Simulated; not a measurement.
Rows from a G0W0 calculation on O vacancy (charge +2) in HfO2 (23-atom cell) (G0W0 on LDA, plane waves, PAW; PAW set soft_1; 3×3×3 mesh, 536 empty bands, screening to 130 eV, PAW set soft_1 files), in eV. Spin-orbit coupling is left out.

| row | k | band | start | Σx | Σc at the solution | Vxc |
| --- | --- | --- | --- | --- | --- | --- |
| A | Γ | v3 | 11.835 | -26.550 | 4.608 | -21.597 |
| B | Γ | c3 | 16.797 | -11.005 | -4.606 | -17.079 |
| C | Γ | c1 | 15.055 | -8.987 | -3.892 | -13.876 |
| D | Γ | c2 | 16.593 | -11.024 | -4.499 | -16.970 |
| E | Γ | v1 | 12.277 | -26.046 | 4.659 | -21.066 |
| F | Γ | v2 | 12.008 | -26.842 | 4.626 | -21.887 |

Question: Give the quasiparticle energies and the shift of each level.

The quasiparticle equation reads E = start + Σx + Σc(E) − Vxc.

| row | E (eV) | shift (eV) |
| --- | --- | --- |
| A | 11.491 | −0.344 |
| B | 18.265 | +1.468 |
| C | 16.053 | +0.998 |
| D | 18.040 | +1.447 |
| E | 11.957 | −0.320 |
| F | 11.678 | −0.330 |

The gap over the computed points goes from 2.78 eV to 4.10 eV.

Limits: not at the basis limit; charged cell, levels uncorrected; no spin-orbit coupling.

Measured cost of this study's runs, whether or not they are used above (23 to 24 atoms, charge 0 to +2, cutoff 420 eV), all on 1 × NVIDIA H100 80GB HBM3 (shared by up to 6 runs) with 3 threads of AMD EPYC 7R13 (Zen 3), shared host:

| run | level | formula | k-mesh | empty bands | screening cutoff | frequencies | runs | wall time |
| --- | --- | --- | --- | --- | --- | --- | --- | --- |
| relaxation of atoms | LDA | various | 2×2×2 | – | – | – | 4 | 9.9 to 23 s each |
| SCF | LDA | various | 3×3×3 | – | – | – | 4 | 5.5 to 21 s each |
| G0W0 | LDA | various | 3×3×3 | 536 | 130 eV | contour deformation | 4 | 74 s to 3.5 min each |
| SCF | HSE06 | various | 3×3×3 | – | – | – | 4 | 38 to 74 s each |
| SCF | LDA, spin-polarised | Hf8SO15; Hf7SnO16; Hf8O15 | 3×3×3 | – | – | – | 3 | 20 to 25 s each |

[Runs of the session that timed out or met a known fault of the program may be left out.]

[Cells called generated may have been cut or substituted from an entry of the Crystallography Open Database or the Materials Project.]

[Hosts, paths, dates, database ids (printed as entryN), source tags and the programs' standing remarks are cut or masked in the printed files.]
